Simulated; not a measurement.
**Magnetic state of Cr2CuSe4 from several starts**

Wanted: the moments of Cr2CuSe4 and the energy of each order that was tried.

Calculated with an electronic-structure code; PBEsol with U = 3.5 eV on Cr d and U = 6 eV on Cu d; plane-wave spin-polarised DFT, collinear, default PAW files, self-consistent single point.

Most raw output is cut from this account.

## 1. The structure

The structure is cubic, space group Fd-3m (No. 227). Conventional cell: a = 10.337 Å, b = 10.337 Å, c = 10.337 Å, α = 90.00°, β = 90.00°, γ = 90.00°. Cr has 6 Se at 2.51 Å nearest. Nearest to Cu lie 4 Se at 2.37 Å. Nearest to Se lie 1 Cu at 2.37 Å and 3 Cr at 2.51 Å. Farther neighbours and most contacts between anions are not listed.

## 2. Start 1: ferro ++++++

The first start has every moment pointing the same way.

The input, input.yaml:

```yaml
crystal:
  lattice:
    - [0.0, 5.1685, 5.1685]
    - [5.1685, 0.0, 5.1685]
    - [5.1685, 5.1685, 0.0]
  atoms:
    - { symbol: Cr, position: [0.125, 0.125, 0.125], spin: 3.0 }
    - { symbol: Cr, position: [0.625, 0.125, 0.125], spin: 3.0 }
    - { symbol: Cr, position: [0.125, 0.125, 0.625], spin: 3.0 }
    - { symbol: Cr, position: [0.125, 0.625, 0.125], spin: 3.0 }
    - { symbol: Cu, position: [0.75, 0.75, 0.75], spin: 1.0 }
    - { symbol: Cu, position: [0.5, 0.5, 0.5], spin: 1.0 }
    - { symbol: Se, position: [0.88239, 0.88239, 0.88239] }
    - { symbol: Se, position: [0.89717, 0.36761, 0.36761] }
    - { symbol: Se, position: [0.88239, 0.88239, 0.35283] }
    - { symbol: Se, position: [0.36761, 0.89717, 0.36761] }
    - { symbol: Se, position: [0.35283, 0.88239, 0.88239] }
    - { symbol: Se, position: [0.36761, 0.36761, 0.36761] }
    - { symbol: Se, position: [0.88239, 0.35283, 0.88239] }
    - { symbol: Se, position: [0.36761, 0.36761, 0.89717] }
magnetization:
  spin_polarized: true
kpoints:
  mp_grid: { grid: [4, 4, 4] }
hamiltonian:
  xc: pbesol
  hubbard:
    sites:
      - { species: Cr, l: d, u_eff: 3.5 }
      - { species: Cu, l: d, u_eff: 6.0 }
    projectors: ortho-atomic
scf:
  occupations: { method: fermi_dirac, width: 0.1 }
checkpoint:
  write: ground.run
  compress: false
  write_wavefunctions: false
  write_every: 100000
```

Started as:

```sh
$ dft run input.yaml --threads 4 --pin off --max-ram 15360MiB --backend cpu --events-out ev --progress --plain --runs-dir out
```

Wall time 20 s (4 threads of Arm Neoverse V1, shared host); peak memory 1.4 GiB.

Site moment by atom:

| atom | site moment (μB) |
| --- | --- |
| Cr1 | 3.07 |
| Cr2 | 3.07 |
| Cr3 | 3.07 |
| Cr4 | 3.07 |
| Cu5 | -0.07 |
| Cu6 | -0.07 |
| Se7 | -0.21 |
| Se8 | -0.21 |
| Se9 | -0.21 |
| Se10 | -0.21 |
| Se11 | -0.21 |
| Se12 | -0.21 |
| Se13 | -0.21 |
| Se14 | -0.21 |

The run ends ferromagnetic, with moments up to 3.07 μB; some typed moments fell under 0.15 μB.

## 3. Run 2 (antiferro ++−−+−)

Opposed moments come next; the k mesh has the same density, so that energies compare.

The shells start from the occupation matrices of the lowest run so far, in the hope that the orders share one orbital state.

The input, input.yaml:

```yaml
crystal:
  lattice:
    - [0.0, 5.1685, 5.1685]
    - [5.1685, 0.0, 5.1685]
    - [5.1685, 5.1685, 0.0]
  atoms:
    - { symbol: Cr, position: [0.125, 0.125, 0.125], spin: 3.0 }
    - { symbol: Cr, position: [0.625, 0.125, 0.125], spin: 3.0 }
    - { symbol: Cr, position: [0.125, 0.125, 0.625], spin: -3.0 }
    - { symbol: Cr, position: [0.125, 0.625, 0.125], spin: -3.0 }
    - { symbol: Cu, position: [0.75, 0.75, 0.75], spin: 1.0 }
    - { symbol: Cu, position: [0.5, 0.5, 0.5], spin: -1.0 }
    - { symbol: Se, position: [0.88239, 0.88239, 0.88239] }
    - { symbol: Se, position: [0.89717, 0.36761, 0.36761] }
    - { symbol: Se, position: [0.88239, 0.88239, 0.35283] }
    - { symbol: Se, position: [0.36761, 0.89717, 0.36761] }
    - { symbol: Se, position: [0.35283, 0.88239, 0.88239] }
    - { symbol: Se, position: [0.36761, 0.36761, 0.36761] }
    - { symbol: Se, position: [0.88239, 0.35283, 0.88239] }
    - { symbol: Se, position: [0.36761, 0.36761, 0.89717] }
magnetization:
  spin_polarized: true
kpoints:
  mp_grid: { grid: [4, 4, 4] }
hamiltonian:
  xc: pbesol
  hubbard:
    occupation_matrices:
      a0_more:
        matrix:
          - [0.5875, -0.0039, -0.0039, 0.0, -0.0078]
          - [-0.0039, 0.9797, 0.0012, -0.0068, -0.0012]
          - [-0.0039, 0.0012, 0.9797, 0.0068, -0.0012]
          - [0.0, -0.0068, 0.0068, 0.5875, 0.0]
          - [-0.0078, -0.0012, -0.0012, 0.0, 0.9797]
      a0_less:
        matrix:
          - [0.2528, -0.0004, -0.0004, 0.0, -0.0007]
          - [-0.0004, 0.0575, 0.0003, -0.0006, -0.0003]
          - [-0.0004, 0.0003, 0.0575, 0.0006, -0.0003]
          - [0.0, -0.0006, 0.0006, 0.2528, 0.0]
          - [-0.0007, -0.0003, -0.0003, 0.0, 0.0575]
      a1_more:
        matrix:
          - [0.5875, 0.0039, -0.0039, 0.0, 0.0078]
          - [0.0039, 0.9797, -0.0012, 0.0068, -0.0012]
          - [-0.0039, -0.0012, 0.9797, 0.0068, 0.0012]
          - [0.0, 0.0068, 0.0068, 0.5875, 0.0]
          - [0.0078, -0.0012, 0.0012, 0.0, 0.9797]
      a1_less:
        matrix:
          - [0.2528, 0.0004, -0.0004, 0.0, 0.0007]
          - [0.0004, 0.0575, -0.0003, 0.0006, -0.0003]
          - [-0.0004, -0.0003, 0.0575, 0.0006, 0.0003]
          - [0.0, 0.0006, 0.0006, 0.2528, 0.0]
          - [0.0007, -0.0003, 0.0003, 0.0, 0.0575]
      a2_more:
        matrix:
          - [0.5875, 0.0039, 0.0039, 0.0, -0.0078]
          - [0.0039, 0.9797, 0.0012, 0.0068, 0.0012]
          - [0.0039, 0.0012, 0.9797, -0.0068, 0.0012]
          - [0.0, 0.0068, -0.0068, 0.5875, 0.0]
          - [-0.0078, 0.0012, 0.0012, 0.0, 0.9797]
      a2_less:
        matrix:
          - [0.2528, 0.0004, 0.0004, 0.0, -0.0007]
          - [0.0004, 0.0575, 0.0003, 0.0006, 0.0003]
          - [0.0004, 0.0003, 0.0575, -0.0006, 0.0003]
          - [0.0, 0.0006, -0.0006, 0.2528, 0.0]
          - [-0.0007, 0.0003, 0.0003, 0.0, 0.0575]
      a3_more:
        matrix:
          - [0.5875, -0.0039, 0.0039, 0.0, 0.0078]
          - [-0.0039, 0.9797, -0.0012, -0.0068, 0.0012]
          - [0.0039, -0.0012, 0.9797, -0.0068, -0.0012]
          - [0.0, -0.0068, -0.0068, 0.5875, 0.0]
          - [0.0078, 0.0012, -0.0012, 0.0, 0.9797]
      a3_less:
        matrix:
          - [0.2528, -0.0004, 0.0004, 0.0, 0.0007]
          - [-0.0004, 0.0575, -0.0003, -0.0006, 0.0003]
          - [0.0004, -0.0003, 0.0575, -0.0006, -0.0003]
          - [0.0, -0.0006, -0.0006, 0.2528, 0.0]
          - [0.0007, 0.0003, -0.0003, 0.0, 0.0575]
      a4_more:
        matrix:
          - [0.9944, 0.0, 0.0, 0.0, 0.0]
          - [0.0, 0.9858, 0.0, 0.0, 0.0]
          - [0.0, 0.0, 0.9858, 0.0, 0.0]
          - [0.0, 0.0, 0.0, 0.9944, 0.0]
          - [0.0, 0.0, 0.0, 0.0, 0.9858]
      a4_less:
        matrix:
          - [0.9877, 0.0, 0.0, 0.0, 0.0]
          - [0.0, 0.9737, 0.0, 0.0, 0.0]
          - [0.0, 0.0, 0.9737, 0.0, 0.0]
          - [0.0, 0.0, 0.0, 0.9877, 0.0]
          - [0.0, 0.0, 0.0, 0.0, 0.9737]
      a5_more:
        matrix:
          - [0.9944, 0.0, 0.0, 0.0, 0.0]
          - [0.0, 0.9858, 0.0, 0.0, 0.0]
          - [0.0, 0.0, 0.9858, 0.0, 0.0]
          - [0.0, 0.0, 0.0, 0.9944, 0.0]
          - [0.0, 0.0, 0.0, 0.0, 0.9858]
      a5_less:
        matrix:
          - [0.9877, 0.0, 0.0, 0.0, 0.0]
          - [0.0, 0.9737, 0.0, 0.0, 0.0]
          - [0.0, 0.0, 0.9737, 0.0, 0.0]
          - [0.0, 0.0, 0.0, 0.9877, 0.0]
          - [0.0, 0.0, 0.0, 0.0, 0.9737]
    sites:
      - { site: 0, l: d, u_eff: 3.5, starting_ns: [{ spin: up, occupation_matrix: a0_more }, { spin: down, occupation_matrix: a0_less }] }
      - { site: 1, l: d, u_eff: 3.5, starting_ns: [{ spin: up, occupation_matrix: a1_more }, { spin: down, occupation_matrix: a1_less }] }
      - { site: 2, l: d, u_eff: 3.5, starting_ns: [{ spin: up, occupation_matrix: a2_less }, { spin: down, occupation_matrix: a2_more }] }
      - { site: 3, l: d, u_eff: 3.5, starting_ns: [{ spin: up, occupation_matrix: a3_less }, { spin: down, occupation_matrix: a3_more }] }
      - { site: 4, l: d, u_eff: 6.0, starting_ns: [{ spin: up, occupation_matrix: a4_more }, { spin: down, occupation_matrix: a4_less }] }
      - { site: 5, l: d, u_eff: 6.0, starting_ns: [{ spin: up, occupation_matrix: a5_less }, { spin: down, occupation_matrix: a5_more }] }
    projectors: ortho-atomic
scf:
  occupations: { method: fermi_dirac, width: 0.1 }
  lower_state_search: "off"
checkpoint:
  write: ground.run
  compress: false
  write_wavefunctions: false
  write_every: 100000
```

Wall time 1.8 min (4 threads); peak memory 2.1 GiB; 7.1 min of CPU time.

Site moment by atom:

| atom | site moment (μB) |
| --- | --- |
| Cr1 | 3.00 |
| Cr2 | 3.00 |
| Cr3 | -3.00 |
| Cr4 | -3.00 |
| Cu5 | 0.00 |
| Cu6 | 0.00 |
| Se7 | 0.05 |
| Se8 | 0.05 |
| Se9 | -0.05 |
| Se10 | -0.05 |
| Se11 | 0.05 |
| Se12 | 0.05 |
| Se13 | -0.05 |
| Se14 | -0.05 |

The run ends antiferromagnetic, with moments up to 3.00 μB; some typed moments fell under 0.15 μB, 26.6 meV an atom above the first run in free energy.

## 4. Run 3 (ferri +++−+−)

The density is converged from the given moments; the state reached depends on that start.

To compare like with like, the orbital state of the lowest run so far is carried over.

Edit input.yaml of step 3 so:

```diff
@@ -8,3 +8,3 @@
     - { symbol: Cr, position: [0.625, 0.125, 0.125], spin: 3.0 }
-    - { symbol: Cr, position: [0.125, 0.125, 0.625], spin: -3.0 }
+    - { symbol: Cr, position: [0.125, 0.125, 0.625], spin: 3.0 }
     - { symbol: Cr, position: [0.125, 0.625, 0.125], spin: -3.0 }
@@ -115,3 +115,3 @@
       - { site: 1, l: d, u_eff: 3.5, starting_ns: [{ spin: up, occupation_matrix: a1_more }, { spin: down, occupation_matrix: a1_less }] }
-      - { site: 2, l: d, u_eff: 3.5, starting_ns: [{ spin: up, occupation_matrix: a2_less }, { spin: down, occupation_matrix: a2_more }] }
+      - { site: 2, l: d, u_eff: 3.5, starting_ns: [{ spin: up, occupation_matrix: a2_more }, { spin: down, occupation_matrix: a2_less }] }
       - { site: 3, l: d, u_eff: 3.5, starting_ns: [{ spin: up, occupation_matrix: a3_less }, { spin: down, occupation_matrix: a3_more }] }
```

Elapsed: 98 s, on 4 threads; peak memory 2.1 GiB.

Site moment by atom:

| atom | site moment (μB) |
| --- | --- |
| Cr1 | 3.04 |
| Cr2 | 3.04 |
| Cr3 | 3.04 |
| Cr4 | -2.97 |
| Cu5 | -0.04 |
| Cu6 | -0.04 |
| Se7 | -0.09 |
| Se8 | -0.09 |
| Se9 | -0.09 |
| Se10 | -0.18 |
| Se11 | -0.09 |
| Se12 | -0.09 |
| Se13 | -0.18 |
| Se14 | -0.09 |

The run ends ferrimagnetic, with moments up to 3.04 μB; some typed moments fell under 0.15 μB, 19.7 meV an atom above the first run in free energy.

## 5. Run 4 (ferri ++−−++)

The shells start from the occupation matrices of the lowest run so far, in the hope that the orders share one orbital state.

Edit input.yaml of step 4 so:

```diff
@@ -8,6 +8,6 @@
     - { symbol: Cr, position: [0.625, 0.125, 0.125], spin: 3.0 }
-    - { symbol: Cr, position: [0.125, 0.125, 0.625], spin: 3.0 }
+    - { symbol: Cr, position: [0.125, 0.125, 0.625], spin: -3.0 }
     - { symbol: Cr, position: [0.125, 0.625, 0.125], spin: -3.0 }
     - { symbol: Cu, position: [0.75, 0.75, 0.75], spin: 1.0 }
-    - { symbol: Cu, position: [0.5, 0.5, 0.5], spin: -1.0 }
+    - { symbol: Cu, position: [0.5, 0.5, 0.5], spin: 1.0 }
     - { symbol: Se, position: [0.88239, 0.88239, 0.88239] }
@@ -115,6 +115,6 @@
       - { site: 1, l: d, u_eff: 3.5, starting_ns: [{ spin: up, occupation_matrix: a1_more }, { spin: down, occupation_matrix: a1_less }] }
-      - { site: 2, l: d, u_eff: 3.5, starting_ns: [{ spin: up, occupation_matrix: a2_more }, { spin: down, occupation_matrix: a2_less }] }
+      - { site: 2, l: d, u_eff: 3.5, starting_ns: [{ spin: up, occupation_matrix: a2_less }, { spin: down, occupation_matrix: a2_more }] }
       - { site: 3, l: d, u_eff: 3.5, starting_ns: [{ spin: up, occupation_matrix: a3_less }, { spin: down, occupation_matrix: a3_more }] }
       - { site: 4, l: d, u_eff: 6.0, starting_ns: [{ spin: up, occupation_matrix: a4_more }, { spin: down, occupation_matrix: a4_less }] }
-      - { site: 5, l: d, u_eff: 6.0, starting_ns: [{ spin: up, occupation_matrix: a5_less }, { spin: down, occupation_matrix: a5_more }] }
+      - { site: 5, l: d, u_eff: 6.0, starting_ns: [{ spin: up, occupation_matrix: a5_more }, { spin: down, occupation_matrix: a5_less }] }
     projectors: ortho-atomic
```

The job ended after 63 s (4 threads; peak memory 2.3 GiB; 4.1 min of CPU time).

The run ends antiferromagnetic, with moments up to 3.00 μB; some typed moments fell under 0.15 μB, 26.6 meV an atom above the first run in free energy.

## 6. Order 5, typed as ferri +++−−−

The shells start from the occupation matrices of the lowest run so far, in the hope that the orders share one orbital state.

Edit input.yaml of step 5 so:

```diff
@@ -8,6 +8,6 @@
     - { symbol: Cr, position: [0.625, 0.125, 0.125], spin: 3.0 }
-    - { symbol: Cr, position: [0.125, 0.125, 0.625], spin: -3.0 }
+    - { symbol: Cr, position: [0.125, 0.125, 0.625], spin: 3.0 }
     - { symbol: Cr, position: [0.125, 0.625, 0.125], spin: -3.0 }
-    - { symbol: Cu, position: [0.75, 0.75, 0.75], spin: 1.0 }
-    - { symbol: Cu, position: [0.5, 0.5, 0.5], spin: 1.0 }
+    - { symbol: Cu, position: [0.75, 0.75, 0.75], spin: -1.0 }
+    - { symbol: Cu, position: [0.5, 0.5, 0.5], spin: -1.0 }
     - { symbol: Se, position: [0.88239, 0.88239, 0.88239] }
@@ -115,6 +115,6 @@
       - { site: 1, l: d, u_eff: 3.5, starting_ns: [{ spin: up, occupation_matrix: a1_more }, { spin: down, occupation_matrix: a1_less }] }
-      - { site: 2, l: d, u_eff: 3.5, starting_ns: [{ spin: up, occupation_matrix: a2_less }, { spin: down, occupation_matrix: a2_more }] }
+      - { site: 2, l: d, u_eff: 3.5, starting_ns: [{ spin: up, occupation_matrix: a2_more }, { spin: down, occupation_matrix: a2_less }] }
       - { site: 3, l: d, u_eff: 3.5, starting_ns: [{ spin: up, occupation_matrix: a3_less }, { spin: down, occupation_matrix: a3_more }] }
-      - { site: 4, l: d, u_eff: 6.0, starting_ns: [{ spin: up, occupation_matrix: a4_more }, { spin: down, occupation_matrix: a4_less }] }
-      - { site: 5, l: d, u_eff: 6.0, starting_ns: [{ spin: up, occupation_matrix: a5_more }, { spin: down, occupation_matrix: a5_less }] }
+      - { site: 4, l: d, u_eff: 6.0, starting_ns: [{ spin: up, occupation_matrix: a4_less }, { spin: down, occupation_matrix: a4_more }] }
+      - { site: 5, l: d, u_eff: 6.0, starting_ns: [{ spin: up, occupation_matrix: a5_less }, { spin: down, occupation_matrix: a5_more }] }
     projectors: ortho-atomic
```

Wall time 74 s (4 threads); peak memory 2.3 GiB.

The run ends ferrimagnetic, with moments up to 3.04 μB; some typed moments fell under 0.15 μB, 19.7 meV an atom above the first run in free energy.

## 7. Ranking

Lowest of the starts tried; no proof of the ground state; magnetic atoms are those with over 0.25 μB in the lowest state with moments; «order kept» is no where a typed moment turned over or fell under 0.15 μB. Ranking, by row:

| typed order | final state | order kept | energy over the lowest (meV an atom) | energy (meV a magnetic atom) | largest moment (μB) | net moment (μB a cell) | atoms |
| --- | --- | --- | --- | --- | --- | --- | --- |
| ferro ++++++ | ferromagnetic | no | 0 | 0 | 3.068 | 11.06 | 14 |
| ferri +++--- | ferrimagnetic | no | 19.66 | 68.82 | 3.035 | 5.436 | 14 |
| ferri +++-+- | ferrimagnetic | no | 19.66 | 68.82 | 3.035 | 5.436 | 14 |
| antiferro ++--+- | antiferromagnetic | no | 26.57 | 92.98 | 3.005 | 0 | 14 |
| ferri ++--++ | antiferromagnetic | no | 26.57 | 92.98 | 3.005 | 0 | 14 |

## 8. Results

```yaml
lowest_state_found: ferromagnetic (typed ferro ++++++)
largest_site_moment_in_that_state: 3.07 μB
net_moment_a_cell_in_that_state: 11.1 μB
next_state: ferrimagnetic, 68.8 meV a magnetic atom higher
```

In words: Of the runs that finished, the ferromagnetic state from the start «ferro ++++++» lies lowest, with moments up to 3.07 μB, 69 meV a magnetic atom below the next, a ferrimagnetic state.

Caveats: Only free energies at a smearing of 0.1 eV are compared; with states at the Fermi level the differences shift at zero width. Only 3 distinct collinear end states were compared; further patterns, canted and longer-period orders are not in the ranking. The cell is a database entry; whether it is the phase that this substance takes at low temperature was not checked, so the results belong to this structure alone. This state has no gap, for one spin at least. Whether the real crystal is a metal was not checked: correlation or a distortion that this level or cell lacks can open a gap in such compounds, and a U can create order in a metal.

[Logs and program files are shortened in this print: banners, set-up blocks, solver, clock and traceback lines can be left out without a mark of their own.]

[Logs are printed without paths, hosts, clocks, repeated set-up lines and the standing remarks that a program may print on its own settings, such as how far it seeks lower states.]

[Hosts, paths, dates, database ids (printed as entryN), source tags and the programs' standing remarks are cut or masked in the printed files.]

[Where a cell is said to come from a database of computed structures, the database is the Materials Project.]
